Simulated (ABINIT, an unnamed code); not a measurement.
# Lithium (Im-3m): phonons and their coupling to the electrons, part 6 of 6

Wanted: the coupling constant λ of Lithium (Im-3m) at ambient pressure.

ABINIT 10.8.3; DFT PBE, scalar-relativistic, plane waves, PseudoDojo norm-conserving pseudopotentials.

So far, electron-phonon coupling constant: step 10 (coupling on the Fermi surface) 0.423; step 11 (integration Gaussian, broadening 0.005 Ha) 0.558; step 12 (integration Gaussian, broadening 0.01 Ha) 0.668.

### 14. The same in the unnamed code

A second program on the same cell, potentials, cutoff and meshes tests the implementation of the phonon response, not its convergence. Its couplings are summed in its own way.

This step: DFT PBE, scalar-relativistic, plane waves, PseudoDojo norm-conserving pseudopotentials (unnamed code).

input.yaml

```yaml
crystal:
  lattice:
    - [-1.7196743348, 1.7196743348, 1.7196743348]
    - [1.7196743348, -1.7196743348, 1.7196743348]
    - [1.7196743348, 1.7196743348, -1.7196743348]
  atoms:
    - { symbol: Li, position: [0.0, 0.0, 0.0] }
kpoints:
  mp_grid: { grid: [12, 12, 12] }
hamiltonian:
  xc: pbe
  pseudopotentials: { kind: nc, accuracy: standard }
scf:
  occupations: { method: gaussian, width: 0.27211 }
output:
  eigenvalues: true
basis:
  ecutwfc: 897.976
phonons:
  method: dfpt
  qmesh: [6, 6, 6]
  temperatures: { t_max: 1000, t_step: 50 }
  qpath:
    path:
      - [[0.0, 0.0, 0.0], [0.5, -0.5, 0.5], [0.0, 0.0, 0.5], [0.0, 0.0, 0.0], [0.25, 0.25, 0.25], [0.5, -0.5, 0.5]]
      - [[0.25, 0.25, 0.25], [0.0, 0.0, 0.5]]
    npoints: 10
  electrical_resistivity: { temperatures: [77, 300], mesh: [24, 24, 24] }
```

Run with:

```sh
dft run input.yaml --threads 8 --pin off --max-ram 16384MiB --backend cpu --events-out ev --progress --plain --runs-dir out
```

Numbers of over 12 decimals in the logs are rounded to 6 here.

Log:

```text
Warning: basis.ecutwfc = 897.976 eV is below the records' recommended 1006.821291 eV, and the density's cutoff is lower with it unless basis.ecutrho_ratio is high enough to keep the records' density cutoff: compare with a run at a higher cutoff
Engine: dft, aarch64-unknown-linux-gnu
Pseudopotentials: kind: nc
Pseudopotential: Li, nc, valence charge 3, recommended cutoff 1006.821291 eV (normal), Li.nc.paw (PseudoDojo's, or run here from an input of PseudoDojo's; its table is named by hamiltonian.pseudopotentials.accuracy)
Functional definition: PBE
  parameter kappa = 0.804
  parameter beta = 0.066725
  exchange = pbe_x(kappa = kappa, mu = beta*pi^2/3)
  correlation = pbe_c(beta = beta)
Crystal: 1 atoms, lattice volume = 20.342 Å³
Basis set: ecut = 897.976 eV, 1253 PW (Γ), exchange–correlation on 60×60×60 points (8 copies of the dense FFT grid, shifted against one another)
Bands: 6, of which v1, the nominal top of the filled ones, is band 2 counted from 1 (1 counted from 0)
Symmetry: 48 space group operations
k-points: 72 of 1728
Non-local potential: Li, projectors of the file, l = 0: 2, l = 1: 2
Initial density: superposition of atomic densities (chi_scale 0.1, normalization cell)
Initial wavefunctions: pseudopotential atomic-orbital guess
Functional: x = pbe(κ = 0.804, μ = 0.219515), c = pbe(β = 0.066725)
SCF iter   1: F=—  HF=-196.043007 eV  |F-HF|=—  |Δ(HF+E_count)|=         —  Δρ=5.12e-3  dr2=4.12e-3  ethr=3.10e-3  ⟨swp⟩=4.1  Hψ=3712  notcnv=0
preconditioner: auto → none  [metal: Δε(μ)=0.054 eV  Ē_g=10.672 eV  σ=0.272 eV  W_gap=0.11  n_scr=0 (ndim 8)  ℏωp=8.2 eV  f_vac=0.000  D(μ)=0.56/eV (n_scr^D=0)]
SCF iter   2: F=—  HF=-196.041609 eV  |F-HF|=—  |Δ(HF+E_count)|=   1.40e-3  Δρ=2.05e-3  dr2=8.47e-4  ethr=1.37e-4  ⟨swp⟩=1.0  Hψ=1008  notcnv=0
SCF iter   3: F=—  HF=-196.041316 eV  |F-HF|=—  |Δ(HF+E_count)|=   2.93e-4  Δρ=2.21e-4  dr2=2.83e-6  ethr=2.82e-5  ⟨swp⟩=1.7  Hψ=466  notcnv=0
SCF iter   4: F=—  HF=-196.041319 eV  |F-HF|=—  |Δ(HF+E_count)|=   2.67e-6  Δρ=1.06e-5  dr2=2.00e-8  ethr=9.42e-8  ⟨swp⟩=1.5  Hψ=458  notcnv=0
SCF iter   5: F=—  HF=-196.041316 eV  |F-HF|=—  |Δ(HF+E_count)|=   2.13e-6  Δρ=1.46e-6  dr2=1.02e-10  ethr=6.65e-10  ⟨swp⟩=1.4  Hψ=444  notcnv=0
SCF iter   6: F=-196.041316 eV  HF=-196.041316 eV  |F-HF|=2.05e-12  |Δ(HF+E_count)|=  3.16e-11  Δρ=3.11e-7  dr2=3.50e-12  ethr=1.00e-12  ⟨swp⟩=5.6  Hψ=1502  notcnv=0
SCF 1 converged in 6 iterations: F = -196.041316 eV  dr2 = 3.50e-12
NSCF: frozen V_eff on 72 k-points
NSCF: frozen V_eff on 163 k-points
DFPT response loops at q = (0, 0, 0) (fractional): preconditioner auto → Kerker (q_TF=auto, 1.983 Å⁻¹) (partly filled bands, converged f_vac=0.000); β = 1.00, the filter's whole step (`scf.mixing.beta` (0.50) is not read by the response loops under this deck's `scf.mixing.preconditioner`; to damp them name `kerker` or `kerker_dos`, under which they read `scf.mixing.beta`, and type it under 1.00, their step now; both keys bind the ground state too); Broyden in place of MSR1
NSCF: frozen V_eff on 1872 k-points
DFPT response loops at q = (0, 0, 0.166667) (fractional): mixed as the last ones told, above
NSCF: frozen V_eff on 1872 k-points
DFPT response loops at q = (0, 0, 0.333333) (fractional): mixed as the last ones told, above
NSCF: frozen V_eff on 952 k-points
DFPT response loops at q = (0, 0, -0.5) (fractional): mixed as the last ones told, above
NSCF: frozen V_eff on 3456 k-points
DFPT response loops at q = (0, 0.166667, 0.166667) (fractional): mixed as the last ones told, above
NSCF: frozen V_eff on 3456 k-points
DFPT response loops at q = (0, 0.166667, 0.333333) (fractional): mixed as the last ones told, above
NSCF: frozen V_eff on 1872 k-points
DFPT response loops at q = (0, 0.333333, 0.333333) (fractional): mixed as the last ones told, above
NSCF: frozen V_eff on 1872 k-points
DFPT response loops at q = (0.166667, 0.166667, 0.166667) (fractional): mixed as the last ones told, above
NSCF: frozen V_eff on 1752 k-points
DFPT response loops at q = (0.166667, 0.166667, 0.333333) (fractional): mixed as the last ones told, above
NSCF: frozen V_eff on 1020 k-points
DFPT response loops at q = (0.166667, 0.166667, -0.166667) (fractional): mixed as the last ones told, above
NSCF: frozen V_eff on 1872 k-points
DFPT response loops at q = (0.166667, 0.333333, -0.333333) (fractional): mixed as the last ones told, above
NSCF: frozen V_eff on 1872 k-points
DFPT response loops at q = (0.166667, -0.5, -0.5) (fractional): mixed as the last ones told, above
NSCF: frozen V_eff on 3456 k-points
DFPT response loops at q = (0.166667, -0.5, -0.333333) (fractional): mixed as the last ones told, above
NSCF: frozen V_eff on 1020 k-points
DFPT response loops at q = (0.333333, 0.333333, -0.333333) (fractional): mixed as the last ones told, above
NSCF: frozen V_eff on 1872 k-points
DFPT response loops at q = (0.333333, -0.5, -0.5) (fractional): mixed as the last ones told, above
NSCF: frozen V_eff on 326 k-points
DFPT response loops at q = (-0.5, -0.5, -0.5) (fractional): mixed as the last ones told, above
SCF iter   1: F=—  HF=-196.043007 eV  |F-HF|=—  |Δ(HF+E_count)|=         —  Δρ=5.12e-3  dr2=4.12e-3  ethr=3.10e-3  ⟨swp⟩=4.1  Hψ=3712  notcnv=0
SCF iter   2: F=—  HF=-196.041609 eV  |F-HF|=—  |Δ(HF+E_count)|=   1.40e-3  Δρ=2.05e-3  dr2=8.47e-4  ethr=1.37e-4  ⟨swp⟩=1.0  Hψ=1008  notcnv=0
SCF iter   3: F=—  HF=-196.041316 eV  |F-HF|=—  |Δ(HF+E_count)|=   2.93e-4  Δρ=2.21e-4  dr2=2.83e-6  ethr=2.82e-5  ⟨swp⟩=1.7  Hψ=466  notcnv=0
SCF iter   4: F=—  HF=-196.041319 eV  |F-HF|=—  |Δ(HF+E_count)|=   2.67e-6  Δρ=1.06e-5  dr2=2.00e-8  ethr=9.42e-8  ⟨swp⟩=1.5  Hψ=458  notcnv=0
SCF iter   5: F=—  HF=-196.041316 eV  |F-HF|=—  |Δ(HF+E_count)|=   2.13e-6  Δρ=1.46e-6  dr2=1.02e-10  ethr=6.65e-10  ⟨swp⟩=1.4  Hψ=444  notcnv=0
SCF iter   6: F=-196.041316 eV  HF=-196.041316 eV  |F-HF|=2.07e-12  |Δ(HF+E_count)|=  3.16e-11  Δρ=3.12e-7  dr2=3.48e-12  ethr=1.00e-12  ⟨swp⟩=2.4  Hψ=773  notcnv=0
SCF 2 converged in 6 iterations: F = -196.041316 eV  dr2 = 3.48e-12
NSCF: frozen V_eff on 72 k-points
NSCF: frozen V_eff on 413 k-points
[...]
SCF converged after 6 iterations
Free energy (F): -196.041316 eV
Harris-Foulkes:  -196.041316 eV  (|F-HF|=2.05e-12)
Internal energy: -196.020497 eV  (E = F + TS)
E sigma→0 (E₀):  -196.030907 eV
Entropy (-TS):   -0.020819 eV (-20.819 meV/atom)
Fermi energy:    0.923935 eV
--- Per-component energies (eV) ---
  E_band       = -91.567266
  E_kinetic    = 141.874999
  E_local      = -146.308637  (includes V_loc(G=0)·N_el)
  E_nonlocal   = -126.468158
  E_hartree    = 48.862427
  E_xc         = -45.416832
[...]
--- Phonons (Γ-DFPT): 1 representative perturbation + reference (Σ response iterations 4) ---
  ASR residual: 2.017e-4 → 0.000e0 eV/Å²; symmetrization residual: 8.132e-20 eV/Å²
  ASR residual per site (eV/Å²): 2.02e-4
  Γ frequencies (cm⁻¹): 0.00 0.00 0.00
--- Phonons (arbitrary-q DFPT): 16 irreducible q on the 6×6×6 mesh ---
  q = [0.0000, 0.0000, 0.0000] (star 1, of the zone-centre solve; hermiticity 2.50e-25, symmetrization 1.08e-15): -0.00 -0.00 -0.00
  q = [0.0000, 0.0000, 0.1667] (star 12, 2 solved perturbations in 1446 linear systems a pass and spin channel, the states on 936 of 1728 k-point pairs; hermiticity 1.43e-12, symmetrization 7.62e-13, the responses' own estimated error 2.9e-8 eV/Å²): 24.95 95.27 152.08
  q = [0.0000, 0.0000, 0.3333] (star 12, 2 solved perturbations in 1446 linear systems a pass and spin channel, the states on 936 of 1728 k-point pairs; hermiticity 4.32e-13, symmetrization 2.29e-13, the responses' own estimated error 1.0e-7 eV/Å²): 46.74 164.89 279.39
  q = [0.0000, 0.0000, -0.5000] (star 6, 2 solved perturbations in 756 linear systems a pass and spin channel, the states on 476 of 1728 k-point pairs; hermiticity 4.73e-13, symmetrization 2.06e-13, the responses' own estimated error 7.2e-8 eV/Å²): 57.53 191.30 319.94
  q = [0.0000, 0.1667, 0.1667] (star 24, 2 solved perturbations in 2664 linear systems a pass and spin channel, the states on 1728 of 1728 k-point pairs; hermiticity 7.76e-11, symmetrization 2.47e-14, the responses' own estimated error 4.2e-8 eV/Å²): 90.07 175.26 242.94
  q = [0.0000, 0.1667, 0.3333] (star 48, 3 solved perturbations on 1728 of 1728 k-point pairs: no pair is spared here; hermiticity 1.11e-10, symmetrization 1.64e-20, the responses' own estimated error 7.1e-8 eV/Å²): 119.02 234.20 304.29
  q = [0.0000, 0.3333, 0.3333] (star 8, 1 solved perturbation on 936 of 1728 k-point pairs; hermiticity 6.82e-14, symmetrization 1.88e-13, the responses' own estimated error 6.8e-8 eV/Å²): 143.63 288.10 288.10
  q = [0.1667, 0.1667, 0.1667] (star 8, 1 solved perturbation on 936 of 1728 k-point pairs; hermiticity 4.83e-14, symmetrization 2.18e-13, the responses' own estimated error 7.3e-8 eV/Å²): 201.61 201.61 288.30
  q = [0.1667, 0.1667, 0.3333] (star 12, 2 solved perturbations in 1386 linear systems a pass and spin channel, the states on 876 of 1728 k-point pairs; hermiticity 4.46e-13, symmetrization 2.20e-13, the responses' own estimated error 6.8e-8 eV/Å²): 209.88 251.76 293.02
  q = [0.1667, 0.1667, -0.1667] (star 6, 2 solved perturbations in 804 linear systems a pass and spin channel, the states on 510 of 1728 k-point pairs; hermiticity 6.60e-13, symmetrization 7.43e-13, the responses' own estimated error 8.0e-8 eV/Å²): 145.56 145.56 154.88
  q = [0.1667, 0.3333, -0.3333] (star 24, 3 solved perturbations on 936 of 1728 k-point pairs; hermiticity 1.66e-11, symmetrization 7.10e-14, the responses' own estimated error 6.6e-8 eV/Å²): 156.13 219.58 274.57
  q = [0.1667, -0.5000, -0.5000] (star 12, 2 solved perturbations in 1446 linear systems a pass and spin channel, the states on 936 of 1728 k-point pairs; hermiticity 4.21e-13, symmetrization 7.36e-14, the responses' own estimated error 7.7e-8 eV/Å²): 157.09 247.69 315.18
  q = [0.1667, -0.5000, -0.3333] (star 24, 2 solved perturbations in 2664 linear systems a pass and spin channel, the states on 1728 of 1728 k-point pairs; hermiticity 3.64e-11, symmetrization 1.34e-13, the responses' own estimated error 9.3e-8 eV/Å²): 180.26 278.14 301.44
  q = [0.3333, 0.3333, -0.3333] (star 6, 2 solved perturbations in 804 linear systems a pass and spin channel, the states on 510 of 1728 k-point pairs; hermiticity 1.43e-13, symmetrization 5.58e-14, the responses' own estimated error 8.6e-8 eV/Å²): 261.82 283.81 283.81
  q = [0.3333, -0.5000, -0.5000] (star 12, 2 solved perturbations in 1446 linear systems a pass and spin channel, the states on 936 of 1728 k-point pairs; hermiticity 7.23e-14, symmetrization 5.77e-14, the responses' own estimated error 8.4e-8 eV/Å²): 267.91 307.66 311.06
  q = [-0.5000, -0.5000, -0.5000] (star 1, 1 solved perturbation on 163 of 1728 k-point pairs; hermiticity 4.69e-13, symmetrization 1.42e-12, the responses' own estimated error 8.4e-8 eV/Å²): 329.95 329.95 329.95
  sum rule: each row above includes the acoustic sum rule's correction from the zone centre's row sums; it moved no ω² by more than (2.81 cm⁻¹)²
  mesh force constants: q→R imaginary residual 0.00e0; ASR residual 2.017e-4 → 0.000e0 eV/Å²; symmetrization residual 8.882e-16 eV/Å²
  interpolated dispersion: 62 rows × 3 modes
  density of states and harmonic sums: on the 30×30×30 q-mesh, interpolated from the force constants of a 6×6×6 supercell (no non-analytic term)
  largest difference from the sums on the solved wave vectors: F 5.02e-4 eV, S 2.39e-6 and C_V 1.19e-6 eV/K
  zero-point energy: 0.039842 eV/cell   skipped modes (ω ≤ 0): 3   left out of the sums: 3.70e-5 of the cell's modes: C_V's classical limit lies that fraction below 3 k_B per atom; for a crystal, a wire or a layer, F and S can be off by more, and a phonons.interpolated_qmesh denser along its periods is the remedy for the sampling
--- Electrical resistivity: potentials and phonons of a 6×6×6 supercell ---
  scattering by harmonic phonons alone, with no dipole-dipole term; scattering by other electrons, impurities, surfaces and spin disorder is left out, and so is spin–orbit coupling
  the resistivity is that of a variational response, whose dependence on the energy is improved iteratively
  at the Fermi level of each mesh (of a tensor a third of its trace):
           mesh   spin    states/(eV spin)  plasma energy (eV)         λ      λ_tr    ħω_log (meV)
       24×24×24                     0.2368              6.6932    0.4432    0.5076          15.588
       12×12×12                     0.2447              6.6842    0.4845    0.5239          13.914
          6×6×6                     0.2356              6.7500    0.5428    0.6514          12.772
  resistivity on the deck's mesh, µΩ·cm:
     T (K)       trace/3  mesh converged            xx            yy            zz    lowest order   relaxation time
     77.00      1.0159e0              no      1.0159e0      1.0159e0      1.0159e0        2.0799e0          1.0391e0
    300.00      1.0647e1             yes      1.0647e1      1.0647e1      1.0647e1        1.3033e1          9.8285e0
  mean free path at 77 K (of a tensor a third of its trace): 215 nm by what each carries, 93.4 by the Fermi surface alone
  Hall coefficient in a weak field at 77 K (a third of the trace): -2.072e-10 m³/C (as a tensor it moves by 4.9 % between the two finest meshes); by each state's relaxation time: -2.049e-10 m³/C; by a constant relaxation time: -1.219e-10 m³/C
  mean free path at 300 K (of a tensor a third of its trace): 11.5 nm by what each carries, 8.91 by the Fermi surface alone
  Hall coefficient in a weak field at 300 K (a third of the trace): -1.359e-10 m³/C (as a tensor it moves by 2.0 % between the two finest meshes); by each state's relaxation time: -1.351e-10 m³/C; by a constant relaxation time: -1.222e-10 m³/C
  the resistivity times a path that all electrons share, by the Fermi surface of the deck's mesh alone (a third of the trace): 9.484e-16 Ω·m²
  not converged in the mesh (λ; λ_tr; the resistivity at 77 K by 7.14 %): between neighbouring meshes, the two finest first, λ moves by 9.33 % and 12.03 %, λ_tr by 3.21 % and 24.34 % and the resistivity by up to 7.14 % and 34.43 %; an estimate, no bound, puts it up to 7.9e-8 % above the Boltzmann equation's exact value after up to 5 iterations (at most 30 are made, fewer where the estimate is under 1.0e-6 % of each spin channel's own resistivity)
  vibrations of 216 cells: unjudged by the run; compare a larger repeat
  the changes of the potential over all sites missed a rigid shift's by 0.00 % (the site terms' by 0.00 %)
  at the force constants' own smearing the fine mesh and the k-points of their solves give squared frequencies that differ by 7.1 % of the larger at the most, at (0, 0, 0.1667)
```

It took 1.7 min on 8 threads of Arm Neoverse V2, shared host; peak memory 4.6 GiB; 12 min of CPU time.

Numbers from this step:

```yaml
sum_rule_residual_before_enforcement: 2.02e-4 eV/Å²
mean_frequency: 214.2 cm⁻¹
debye_temperature_second_moment: 423 K
logarithmic_mean_frequency: 195.7 cm⁻¹
electron_phonon_coupling_constant: 0.4432
logarithmic_mean_frequency_weighted_by_the_coupling: 180.9 K
lowest_mode_on_the_q_mesh_acoustic_ones_at_the_zone_centre_apart: 24.95 cm⁻¹
vibrational_entropy_at_300_k: 27.72 J/(mol atoms K)
```

The alpha^2 F by phonon energy; read off at these points:

phonon energy (meV), alpha^2 F and a bar:
```
      1.0      0.001 
      2.0      0.003 
      3.0      0.005 
      4.0      0.011 #
      5.0      0.023 ##
      6.0      0.038 ###
      7.0      0.058 ####
      8.0      0.086 #######
      9.0      0.094 #######
     10.0      0.099 ########
     11.0      0.108 ########
     12.0      0.116 #########
     13.0      0.127 ##########
     14.0      0.135 ##########
     15.0      0.140 ###########
     15.6      0.140 ###########
     16.0      0.138 ###########
     17.0      0.107 ########
     18.0      0.090 #######
     19.0      0.083 ######
     20.0      0.078 ######
     21.0      0.078 ######
     22.0      0.081 ######
     23.0      0.085 #######
     24.0      0.103 ########
     25.0      0.101 ########
     26.0      0.098 ########
     27.0      0.096 #######
     28.0      0.097 #######
     29.0      0.100 ########
     30.0      0.106 ########
     31.0      0.113 #########
     32.0      0.121 #########
     33.0      0.124 ##########
     34.0      0.131 ##########
     35.0      0.150 ############
     36.0      0.200 ################
     37.0      0.318 #########################
     37.7      0.386 ##############################
     38.0      0.369 #############################
     39.0      0.230 ##################
     40.0      0.006
```

### 15. The two compared: ABINIT PseudoDojo and the unnamed code, PseudoDojo

Worked out from the results:

* root-mean-square difference: 0.29 cm⁻¹
* largest difference: 1.29 cm⁻¹
* root-mean-square difference on the path: 0 cm⁻¹
* largest difference on the path: 0.1 cm⁻¹

The 12 of 45 modes that differ most. Frequencies side by side:

```csv
q (reciprocal lattice),mode,ABINIT PseudoDojo (cm⁻¹),"unnamed code, PseudoDojo (cm⁻¹)"
0.1667 0 0,1,23.66,24.95
0.1667 0 0,2,94.98,95.27
0.1667 0 0,3,151.8,152.1
0.3333 0 0,1,46.1,46.74
0.5 0 0,1,57.02,57.53
0.1667 0.1667 0,1,89.75,90.07
0.1667 0.1667 0,2,175.1,175.3
0.3333 0.1667 0,1,118.8,119
-0.1667 0.1667 0.1667,1,145.3,145.6
-0.1667 0.1667 0.1667,2,145.3,145.6
-0.3333 0.3333 0.1667,1,155.9,156.1
0.5 0.5 0.1667,1,156.9,157.1
```

The two runs side by side. Further quantities:

```csv
quantity,ABINIT PseudoDojo,"unnamed code, PseudoDojo"
λ,0.4232,0.443
ω_log (K),–,180.9
```

The interpolated bands of the two lie on top of each other.

At the solved wavevectors the largest difference (acoustic modes at Γ apart) is 0.4 % of the highest mode, but 5 % of the mode at 24 cm⁻¹ on which it sits; λ differs by 4.5 %.

### 16. Outcome

```json
{
 "space group after relaxation": "Im-3m",
 "volume per atom": "20.3 Å³",
 "q mesh": "6×6×6",
 "lowest mode on the q mesh (acoustic ones at the zone centre apart)": "23.7 cm⁻¹",
 "zero-point energy per atom": "39.8 meV",
 "heat capacity at 300 K": "22.7 J/(mol atoms K)",
 "vibrational entropy at 300 K": "27.6 J/(mol atoms K)",
 "electron-phonon coupling constant": "0.423",
 "density of states at the Fermi level": "0.477 states/eV/cell",
 "imaginary modes on the q mesh": "none",
 "largest difference from the unnamed code, PseudoDojo": "1.29 cm⁻¹"
}
```

These meshes don't fix the electron-phonon coupling of Lithium (Im-3m): λ on the q mesh runs from 0.42 to 0.67 with the way of summing. Lithium (Im-3m) is dynamically stable on the 6×6×6 mesh; its spectrum reaches 330 cm⁻¹. The base run prints -0.30 GPa, mostly the error of a finite basis; the relaxation, with a smoothed and higher cutoff, had brought the cell to rest. λ is 0.42 by tetrahedra on the dense mesh and 0.44 by the unnamed code's sums without a broadening; neither is converged in the meshes. ABINIT PseudoDojo and the unnamed code, PseudoDojo differ by 0.3 cm⁻¹ in the root mean square and by 1.3 cm⁻¹ at most, 0.4 % of the highest mode compared (acoustic modes at Γ left out; ABINIT's values are those before the sum rule); the missing sum rule accounts for part of it. These are harmonic frequencies at zero temperature: anharmonic shifts and linewidths and thermal expansion are left out. In a metal the frequencies hang on the k mesh and the smearing, most of all near Kohn anomalies. The unnamed code warns that the cutoff lies 11 % under the one recommended for these files; agreement at one cutoff is not convergence. The relaxed cell is 6 % smaller in volume than the measured one, and all results belong to that cell.

[Host names and launcher messages were left out of these logs when they were recorded.]

[Logs are printed without paths, hosts, clocks, repeated set-up lines and the standing remarks that a program may print on its own settings, such as how far it seeks lower states.]

[Hosts, paths, dates, database ids (printed as entryN), source tags and the programs' standing remarks are cut or masked in the printed files.]
